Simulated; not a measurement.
**Charge state −2 of V_Ga-H in GaN (P6_3mc)**

How does the lattice of GaN (P6_3mc) respond to V_Ga-H at charge −2, and which states lie at the filling edge? The model is a cell of 72 host atoms with 1 Ga taken out and 1 H put in.

Main program and level: unnamed code; plane-wave PAW DFT, r2SCAN and HSE06; relaxation and single points of a defect supercell at fixed charge in a uniform background.

### Step 1. Set-up

The cell holds 72 atoms: 35 Ga, 36 N and 1 H. Its edges and angles: a = 9.550 Å, b = 9.550 Å, c = 10.368 Å, α = 90.0°, β = 90.0°, γ = 120.0°. It derives from GaN (space group P6_3mc). Nearest the centre at fractional (0.444, 0.556, 0.500): H72 at 0.92 Å, N11 at 1.95 Å, N42 at 1.95 Å, N34 at 1.95 Å, N39 at 1.95 Å, Ga13 at 3.18 Å, Ga44 at 3.18 Å, Ga36 at 3.18 Å. The cell carries charge −2.

Structure file:

```xyz
72
Lattice="9.5498 0.0000 0.0000 -4.7749 8.2704 0.0000 0.0000 0.0000 10.3677" Properties=species:S:1:pos:R:3 pbc="T T T"
Ga    1.5916    0.9189    2.5873
Ga    0.0000    1.8378    5.1792
N     1.5916    0.9189    4.5405
N     0.0000    1.8378    1.9486
Ga    1.5916    0.9189    7.7711
Ga    0.0000    1.8378   10.3630
N     1.5916    0.9189    9.7243
N     0.0000    1.8378    7.1324
Ga    0.0000    3.6757    2.5873
Ga   -1.5917    4.5947    5.1792
N     0.0000    3.6757    4.5405
N    -1.5917    4.5947    1.9486
Ga    0.0000    3.6757    7.7711
Ga   -1.5917    4.5947   10.3630
N     0.0000    3.6757    9.7243
N    -1.5917    4.5947    7.1324
Ga   -1.5917    6.4325    2.5873
Ga   -3.1833    7.3515    5.1792
N    -1.5917    6.4325    4.5405
N    -3.1833    7.3515    1.9486
Ga   -1.5917    6.4325    7.7711
Ga   -3.1833    7.3515   10.3630
N    -1.5917    6.4325    9.7243
N    -3.1833    7.3515    7.1324
Ga    4.7750    0.9189    2.5873
Ga    3.1832    1.8378    5.1792
N     4.7750    0.9189    4.5405
N     3.1832    1.8378    1.9486
Ga    4.7750    0.9189    7.7711
Ga    3.1832    1.8378   10.3630
N     4.7750    0.9189    9.7243
N     3.1832    1.8378    7.1324
Ga    3.1833    3.6757    2.5873
N     3.1833    3.6757    4.5405
N     1.5916    4.5947    1.9486
Ga    3.1833    3.6757    7.7711
Ga    1.5916    4.5947   10.3630
N     3.1833    3.6757    9.7243
N     1.5916    4.5947    7.1324
Ga    1.5917    6.4325    2.5873
Ga    0.0000    7.3515    5.1792
N     1.5917    6.4325    4.5405
N     0.0000    7.3515    1.9486
Ga    1.5917    6.4325    7.7711
Ga    0.0000    7.3515   10.3630
N     1.5917    6.4325    9.7243
N     0.0000    7.3515    7.1324
Ga    7.9582    0.9189    2.5873
Ga    6.3666    1.8378    5.1792
N     7.9582    0.9189    4.5405
N     6.3666    1.8378    1.9486
Ga    7.9582    0.9189    7.7711
Ga    6.3666    1.8378   10.3630
N     7.9582    0.9189    9.7243
N     6.3666    1.8378    7.1324
Ga    6.3666    3.6757    2.5873
Ga    4.7749    4.5947    5.1792
N     6.3666    3.6757    4.5405
N     4.7749    4.5947    1.9486
Ga    6.3666    3.6757    7.7711
Ga    4.7749    4.5947   10.3630
N     6.3666    3.6757    9.7243
N     4.7749    4.5947    7.1324
Ga    4.7749    6.4325    2.5873
Ga    3.1833    7.3515    5.1792
N     4.7749    6.4325    4.5405
N     3.1833    7.3515    1.9486
Ga    4.7749    6.4325    7.7711
Ga    3.1833    7.3515   10.3630
N     4.7749    6.4325    9.7243
N     3.1833    7.3515    7.1324
H     1.5917    5.4613    4.8780
```

Screening for the image-charge correction: ε∞ = (5.83, 5.83, 6.02), ε0 = (10.10, 10.10, 11.19), computed on the host (DFPT, PBEsol).

The cell's shortest repeat is 9.5 Å.

### Step 2. Relaxing the atoms, r2SCAN

Random displacements of about 0.05 Å break the site symmetry at the start, so that the relaxation can reach a distorted minimum if there is one. Forces are taken at one point at (¼, ¼, ¼). The cell holds 2 electrons more than the neutral one, with a uniform background that keeps it neutral on the whole.

Input file qm2.relax/input.yaml:

```yaml
crystal:
  lattice:
    - [3.18327261, 0.0, 0.0]
    - [-1.5916363, 2.75679494, 0.0]
    - [0.0, 0.0, 5.18383173]
  atoms:
    - { symbol: Ga, position: [0.666667, 0.333333, 0.499106] }
    - { symbol: Ga, position: [0.333333, 0.666667, 0.999106] }
    - { symbol: "N", position: [0.666667, 0.333333, 0.875894] }
    - { symbol: "N", position: [0.333333, 0.666667, 0.375894] }
  supercell: [3, 3, 2]
  defects:
    - { vacancy: 33 }
    - { interstitial: { symbol: H, position: [0.496837, 0.660341, 0.470503] } }
total_charge: -2
basis:
  ecutwfc: 500
  xc_grid: 2
hamiltonian:
  xc: r2scan
  pseudopotentials: { kind: paw, paw: { folder: soft_1 } }
kpoints:
  mp_grid: { grid: [1, 1, 1], shift: [0.25, 0.25, 0.25] }
scf:
  occupations: { method: fixed }
  max_iter: 100
output:
  forces: true
  charged_corrections:
    epsilon: [5.83, 5.83, 6.02]
    static_epsilon: [10.1, 10.1, 11.19]
    defect_position: [0.444444, 0.555556, 0.499553]
relax:
  f_tol: 0.02
  max_steps: 60
  random_displacement: { amplitude: 0.05, seed: 827 }
checkpoint:
  write: "../qm2.relax.run"
  compress: false
  write_wavefunctions: true
  write_every: 100000
```

Started as:

```sh
$ dft run input.yaml --threads 32 --pin off --max-ram 84787MiB --backend cuda --events-out ev --progress --plain --runs-dir out --max-vram 78GiB
```

Numbers of over 12 decimals in the logs are rounded to 6 here.

The program printed:

```text
[... repeated set-up lines and file paths are left out, and long positions are rounded to six places ...]
Engine: dft, aarch64-unknown-linux-gnu
Pseudopotentials: kind: paw
Pseudopotential: Ga, paw, valence charge 13, recommended cutoff 500 eV (meta_gga), soft_1/Ga.paw
Pseudopotential: N, paw, valence charge 5, recommended cutoff 500 eV (meta_gga), soft_1/N.paw
Pseudopotential: H, paw, valence charge 1, recommended cutoff 500 eV (meta_gga), soft_1/H.paw
Functional definition: r2SCAN
  parameter k0 = 0.174
  parameter k1 = 0.065
  parameter a1 = 4.9479
  exchange = r2scan_x(k0 = k0, k1 = k1, a1 = a1)
  correlation = r2scan_c
[...]
Crystal: 72 atoms, lattice volume = 818.845 Å³
Basis set: ecut = 500 eV, 20899 PW (Γ), exchange–correlation on 144×144×160 points (8 copies of the dense FFT grid, shifted against one another)
Bands: 391, of which v1, the nominal top of the filled ones, is band 319 counted from 1 (318 counted from 0)
Symmetry: 1 space group operations
k-points: 1
Non-local potential: Ga, projectors of the file, l = 0: 2, l = 1: 2, l = 2: 3, l = 3: 1
Non-local potential: N, projectors of the file, l = 0: 2, l = 1: 2, l = 2: 1
Non-local potential: H, projectors of the file, l = 0: 2, l = 1: 1
PAW form: soft (Blöchl's): semilocal exchange-correlation on the pseudo side does not see the compensation charge
PAW frozen core: Ga, regenerated for the run's functional (the file was generated under x = pbe(κ = 0.804, μ = 0.219515), c = pbe(β = 0.066725))
PAW frozen core: N, regenerated for the run's functional (the file was generated under x = pbe(κ = 0.804, μ = 0.219515), c = pbe(β = 0.066725))
PAW one-centre angular grid: Ga, 590 points (default); XC on 160 Gauss nodes
PAW one-centre angular grid: N, 302 points (default); XC on 160 Gauss nodes
PAW one-centre angular grid: H, 302 points (default); XC on 160 Gauss nodes
Initial density: superposition of atomic densities (chi_scale 0.1, normalization cell, long waves kept (reshape's long-wave potential 0.23 eV rms))
Initial wavefunctions: pseudopotential atomic-orbital guess
[...]
Functional: x = r2scan, c = r2scan; τ floored in thin density (d = 2e-4 eV/Å³)
SCF iter   1: F=—  HF=-146563.494850 eV  |Δ(HF+E_count)|=         —  Δρ=1.07e-1  dr2=8.29e1  dr2_τ=1.04e1  Hψ=1020
preconditioner: auto → Resta (q_TF=auto, 2.617 Å⁻¹)  ε∞=4.5  [insulator: Δε(μ)=3.197 eV  Ē_g=17.630 eV  n_scr=236 (ndim 8)  ℏωp=32.8 eV  f_vac=0.000  ε∞_Penn≈4.5]
SCF iter   2: F=—  HF=-146548.125872 eV  |Δ(HF+E_count)|=    1.54e1  Δρ=4.89e-2  dr2=1.10e1  dr2_τ=1.33e0  Hψ=753
[...]
SCF iter   9: F=-146550.024381 eV  HF=-146550.024388 eV  |Δ(HF+E_count)|=   1.28e-5  Δρ=3.09e-5  dr2=7.11e-6  dr2_τ=9.77e-7  Hψ=1351
SCF 1 converged in 9 iterations: F = -146550.024381 eV  dr2 = 7.11e-6
  greatest PAW one-centre occupation: 0.995 electrons in one spin orbital (limit 2), on the Ga atom at site 35 (counted from 0), in its partial waves of l = 2
relax step   1: F+E_penalty+E_count = -146550.02438135 eV  Δ(F+E_penalty+E_count) = +0.000e0 eV  max|allowed force component| = 2.745e0 eV/Å  Δτ_max = 0.0000 Å  (9 SCF iters, dr2 threshold 1.00e-5 eV, accepted)
[... the SCF cycles and remarks between the steps are left out from here to the last step ...]
relax step   2: F+E_penalty+E_count = -146552.00491844 eV  Δ(F+E_penalty+E_count) = -1.981e0 eV  max|allowed force component| = 1.012e0 eV/Å  Δτ_max = 0.0885 Å  (6 SCF iters, dr2 threshold 1.00e-4 eV, accepted)
relax step   3: F+E_penalty+E_count = -146552.45114951 eV  Δ(F+E_penalty+E_count) = -4.462e-1 eV  max|allowed force component| = 8.968e-1 eV/Å  Δτ_max = 0.2000 Å  (6 SCF iters, dr2 threshold 6.40e-5 eV, accepted)
relax step   4: F+E_penalty+E_count = -146552.52820291 eV  Δ(F+E_penalty+E_count) = -7.705e-2 eV  max|allowed force component| = 1.710e-1 eV/Å  Δτ_max = 0.1693 Å  (5 SCF iters, dr2 threshold 1.00e-4 eV, accepted)
relax step   5: F+E_penalty+E_count = -146552.52852176 eV  Δ(F+E_penalty+E_count) = -3.189e-4 eV  max|allowed force component| = 8.876e-2 eV/Å  Δτ_max = 0.0574 Å  (6 SCF iters, dr2 threshold 1.83e-6 eV, accepted)
relax step   6: F+E_penalty+E_count = -146552.53348222 eV  Δ(F+E_penalty+E_count) = -4.960e-3 eV  max|allowed force component| = 3.364e-2 eV/Å  Δτ_max = 0.0494 Å  (7 SCF iters, dr2 threshold 4.92e-7 eV, accepted)
[...]
SCF iter   1: F=—  HF=-146552.530750 eV  |Δ(HF+E_count)|=         —  Δρ=5.09e-4  dr2=7.17e-4  dr2_τ=2.21e-3  Hψ=881
[...]
SCF iter   6: F=-146552.534000 eV  HF=-146552.534000 eV  |Δ(HF+E_count)|=   8.19e-8  Δρ=1.88e-6  dr2=2.27e-8  dr2_τ=2.13e-9  Hψ=1317
SCF 7 converged in 6 iterations: F = -146552.534000 eV  dr2 = 2.27e-8
relax step   7: F+E_penalty+E_count = -146552.53399950 eV  Δ(F+E_penalty+E_count) = -5.173e-4 eV  max|allowed force component| = 1.007e-2 eV/Å  Δτ_max = 0.0040 Å  (6 SCF iters, accepted)
[...]
NSCF: frozen V_eff on 1 k-points
the band table was solved once a step of the walk had ended and its energy, with any forces and stress, was formed, with the checks that follow a solve (1862 applications of the Hamiltonian). They found nothing against the state; [...]
[...]
iter 1 solved again at ethr=3.60e-12 eV; its pass at ethr=3.10e-3 eV (dr2=2.29e-8 eV) is discarded
SCF iter   1: F=—  HF=-146552.534000 eV  |Δ(HF+E_count)|=         —  Δρ=1.88e-6  dr2=2.27e-8  dr2_τ=2.13e-9  Hψ=1405
[...]
SCF iter   2: F=-146552.534000 eV  HF=-146552.534000 eV  |Δ(HF+E_count)|=  4.95e-10  Δρ=8.85e-7  dr2=5.63e-9  dr2_τ=3.56e-10  Hψ=1033
SCF 8 converged in 2 iterations: F = -146552.534000 eV  dr2 = 5.63e-9
[...]
NSCF: frozen V_eff on 1 k-points
the band table was solved once a step of the walk had ended and its energy, with any forces and stress, was formed, with the checks that follow a solve (1448 applications of the Hamiltonian). They found nothing against the state; [...]
SCF converged after 2 iterations
Free energy (F): -146552.534000 eV
Harris-Foulkes:  -146552.534000 eV  (|F-HF|=4.07e-9)
Internal energy: -146552.534000 eV  (E = F + TS)
E sigma→0 (E₀):  -146552.534000 eV
Fermi energy:    9.930898 eV
--- Per-component energies (eV) ---
  E_band       = -698.555951
  E_kinetic    = 8585.218183
  E_local      = -51199.699367  (includes V_loc(G=0)·N_el)
  E_nonlocal   = -1819.057480
  E_hartree    = 32165.255049
  E_xc         = -4142.956538
  E_vxc        = -5026.227429  (∫ρ·V_xc dr)
  E_paw        = -75080.135836  (= ΣΔE_a)
  E_vpaw       = -15844.282325  (= ΣTr[D̂ρ^β])
  E_aug_tail   = 0.000827  (compensation charges beyond the density's cutoff)
  E_vtau       = 274.982263  (kinetic-family band-sum trace: ∫τ·v_τ [+ j·A + Jᵃ·Aᵃ] dr)
  E_ewald      = -55037.237218
  E_core_change = -23.921620  (= ΣΔE_core)
  E_smearing   = -0.000000  (= −TS)
  E_closure    = -0.000000  (closes the sum)
  E_deformation_potential = -35.524848  (in the stress; not in F)
  Σ components = -146552.534000   (vs F -146552.534000, Δ=0.00e0)
--- Forces (eV/Å), atoms counted from 1 ---
  atom   1  Ga    -0.00011407     0.00274775    -0.00103499
  atom   2  Ga     0.00120604     0.00417236    -0.00053708
  [... 4 atoms left out ...]
  [... 66 more lines of this table ...]
  max |Σ_I F_I| component: 2.17e-4 eV/Å
--- Charged-cell corrections in eV (Makov–Payne, q = -2.000 e, ε = [10.100, 10.100, 11.190]) ---
  F (periodic)     = -146552.534000  (uncorrected; the corrections below are reported, never added to it)
  E_corr1          = +0.839508  (monopole, q²α_M/2ε̄L, of the cell on which ε is isotropic)
  F Makov-Payne    = -146551.694491  (F + E_corr1; no measured alignment; for a localised charge, not one spread in a band: unchecked)
  no potential alignment in this run, which stands beside a crystal: run the host's input off dft write-host-input, and read the two finished runs by dft place-levels (neither reads a slab, a wire or a sheet, whose cell leaves a vacuum)
--- Band table (eV) ---
  k-point 0: bands = ["-7.5259", "-7.3654", "-7.2720", "-7.1767", "-7.1040", "-7.0123", "-6.9059", "-6.8851", "-6.8650", "-6.8389", [... rest cut ...]
--- Relaxed structure (7 steps of the walk, 7 accepted, 0 SCFs on fresh bases) ---
  F+E_penalty+E_count = -146552.53399950 eV   max|allowed force component| = 1.007e-2 eV/Å
  atoms:
    - { symbol: Ga, position: [0.222699, 0.111577, 0.249755] }
    - { symbol: Ga, position: [0.116123, 0.229772, 0.497389] }
    [... 4 atoms left out ...]
  [... 66 more lines of this table ...]
```

Wall time 9.9 s (1 × NVIDIA GB200 with 32 threads of Arm Neoverse V2, shared host); peak memory 1.7 GiB.

Step by step:

```tsv
step	energy less that of the first step (eV)	largest force component (eV/Å)
1	0.0000	2.7451
2	-1.9805	1.0119
3	-2.4268	0.8968
4	-2.5038	0.1710
5	-2.5041	0.0888
6	-2.5091	0.0336
7	-2.5096	0.0101
```

The atoms that moved most (Å, from the sites as typed, ahead of the random displacement, the mean shift of all atoms taken out):

```tsv
atom	dx	dy	dz	length
N39	0.004	0.022	0.121	0.123
N11	-0.091	-0.042	-0.044	0.110
N34	0.084	-0.041	-0.045	0.104
Ga13	0.045	0.029	-0.043	0.069
Ga26	-0.014	0.062	-0.018	0.066
Ga36	-0.039	0.028	-0.044	0.065
Ga2	0.013	0.062	-0.016	0.065
Ga57	-0.046	-0.028	-0.011	0.055
```

The largest force component ends at 0.0101 eV/Å, within the tolerance of 0.02 eV/Å. The energy fell by 2.51 eV, counted from the randomly displaced start.

The atoms nearest to the centre after the run:

```tsv
atom	distance (Å)
H72	0.947
N42	1.981
N34	2.049
N11	2.058
N39	2.068
Ga13	3.107
Ga36	3.108
Ga26	3.121
Ga2	3.123
Ga57	3.136
Ga9	3.138
Ga33	3.142
Ga10	3.145
Ga44	3.152
Ga65	3.173
Ga40	3.178
```

Neighbours of the added atoms: H72: N42 1.03, Ga40 2.46, Ga41 2.47 Å.

### Step 3. Levels and charges at this geometry

The relaxed structure is kept and the sampling changed to a 2×2×2 shifted mesh. This run also reports how far each state near the gap is spread.

The sampling is now a 2×2×2 shifted mesh.

Input file qm2.semi/input.yaml:

```yaml
crystal:
  checkpoint: "../qm2.relax.run"
  host: checkpoint
total_charge: -2
basis:
  ecutwfc: 500
  xc_grid: 2
hamiltonian:
  xc: r2scan
  pseudopotentials: { kind: paw, paw: { folder: soft_1 } }
kpoints:
  mp_grid: { grid: [2, 2, 2], shift: [0.5, 0.5, 0.5] }
scf:
  occupations: { method: fixed }
  max_iter: 100
output:
  forces: true
  charged_corrections:
    epsilon: [5.83, 5.83, 6.02]
    static_epsilon: [10.1, 10.1, 11.19]
    defect_position: [0.444444, 0.555556, 0.499553]
  eigenvalues: true
  eigenstates: { localisation: true }
checkpoint:
  read: "../qm2.relax.run"
  write: "../qm2.semi.run"
  compress: false
  write_wavefunctions: false
  write_every: 100000
```

The program printed:

```text
[...]
crystal.checkpoint: the structure is that of <dir>, a `relax` run, at its step 7: its result, under r2scan at a charge of -2 e; 72 atoms read, 0 with a starting moment; crystal.structure_sha256 for this input is
[...]
device memory: the entry about to start is reckoned to put 14.6 GiB on a device that reports 172.3 GiB free (of which the cap on the GPU budget leaves the run 78.0 GiB)
GPU FFT provider: cuFFT
GPU libraries: cuBLAS 13.8.1, cuFFT 12.4.0, cuSOLVER 12.3.2
GPU matrix products: emulated (plane waves: as basis.precision tells), large ones in fixed point in workspaces of 1.00 GiB
Crystal: 72 atoms, lattice volume = 818.845 Å³
Basis set: ecut = 500 eV, 20899 PW (Γ), exchange–correlation on 144×144×160 points (8 copies of the dense FFT grid, shifted against one another)
Bands: 391, of which v1, the nominal top of the filled ones, is band 319 counted from 1 (318 counted from 0)
Symmetry: 1 space group operations
[...]
k-points: 4 of 8 (time reversal used)
[...]
Stability of the state it starts from, as read at its close in the unpolarized treatment: not read negative (Ritz values of 1 − χ₀K, real part plus size of imaginary part, from 1.0 to 1.3, by its mixing steps under no symmetry)
[...]
GPU buffer pool allocated for 414720 grid points (all kernels)
GPU transforms: local potential: pruned to the plane-wave sphere, on 72×72×75; band sums: pruned to the plane-wave sphere, on 72×72×80
[...]
SCF iter   7: F=-146550.976305 eV  HF=-146550.976305 eV  |Δ(HF+E_count)|=   7.56e-8  Δρ=3.10e-6  dr2=7.16e-8  dr2_τ=1.15e-8  Hψ=8368
SCF 1 converged in 7 iterations: F = -146550.976305 eV  dr2 = 7.16e-8
[...]
SCF converged after 7 iterations
Free energy (F): -146550.976305 eV
[...]
Internal energy: -146550.976305 eV  (E = F + TS)
E sigma→0 (E₀):  -146550.976305 eV
Fermi energy:    9.962224 eV
[...]
--- Forces (eV/Å), atoms counted from 1 ---
  atom   1  Ga    -0.01320977     0.00781739    -0.00373602
  atom   2  Ga     0.00529853     0.00711344    -0.00195356
  [... 4 atoms left out ...]
  [... 66 more lines of this table ...]
  max |Σ_I F_I| component: 1.28e-3 eV/Å
[...]
F Makov-Payne    = n/a  (the rows are of the electrons' constant alone; dft place-levels tells what screens the charge)
[...]
--- Band table (eV) ---
[...]
```

Run time: 3.5 s. Hardware: 1 × NVIDIA GB200 with 32 threads; peak memory 1.7 GiB; 26 s of CPU time.

In the SCF lines HF is the Harris–Foulkes energy and dr2 the Hartree energy of the density residual, in eV; the loop may stop once dr2 is under the threshold and the program's other checks hold. Hψ counts applications of the Hamiltonian.

Under r2SCAN at a 2×2×2 shifted mesh the largest force component on this structure is 0.09 eV/Å.

From eigenstates.tsv, first k-point; energies on the run's zero. The participation number counts the atoms that a state is spread over, of 72; bands count from 0.

```tsv
spin	band	energy (eV)	occupation	participation	largest share on	share
both	313	8.623	2.00	36.0	N11	0.08
both	314	8.754	2.00	37.7	N11	0.08
both	315	8.819	2.00	40.5	N11	0.06
both	316	9.108	2.00	9.9	N11	0.22
both	317	9.704	2.00	5.1	N39	0.40
both	318	9.951	2.00	5.3	N34	0.34
both	319	13.055	0.00	67.4	N54	0.02
both	320	13.803	0.00	58.9	N62	0.03
both	321	13.904	0.00	59.6	N35	0.03
both	322	14.077	0.00	63.1	Ga25	0.02
both	323	14.122	0.00	61.6	Ga69	0.02
```

Under r2SCAN at the first k-point of a 2×2×2 shifted mesh, the highest filled state is spread over 5 of 72 atoms, and the lowest empty one, 3.10 eV above it, is spread over 67 of 72 atoms.

(Part 1 of 2 ends here.)

[Logs are printed without paths, hosts, clocks, repeated set-up lines and the standing remarks that a program may print on its own settings, such as how far it seeks lower states.]

[Hosts, paths, dates, database ids (printed as entryN), source tags and the programs' standing remarks are cut or masked in the printed files.]

[A defect's name tells the site on which it was built; relaxed atoms can leave that site.]

[For some hosts the program warned that the k-mesh of the response run may be too coarse for force constants and the static dielectric constant; such warnings are not shown here.]
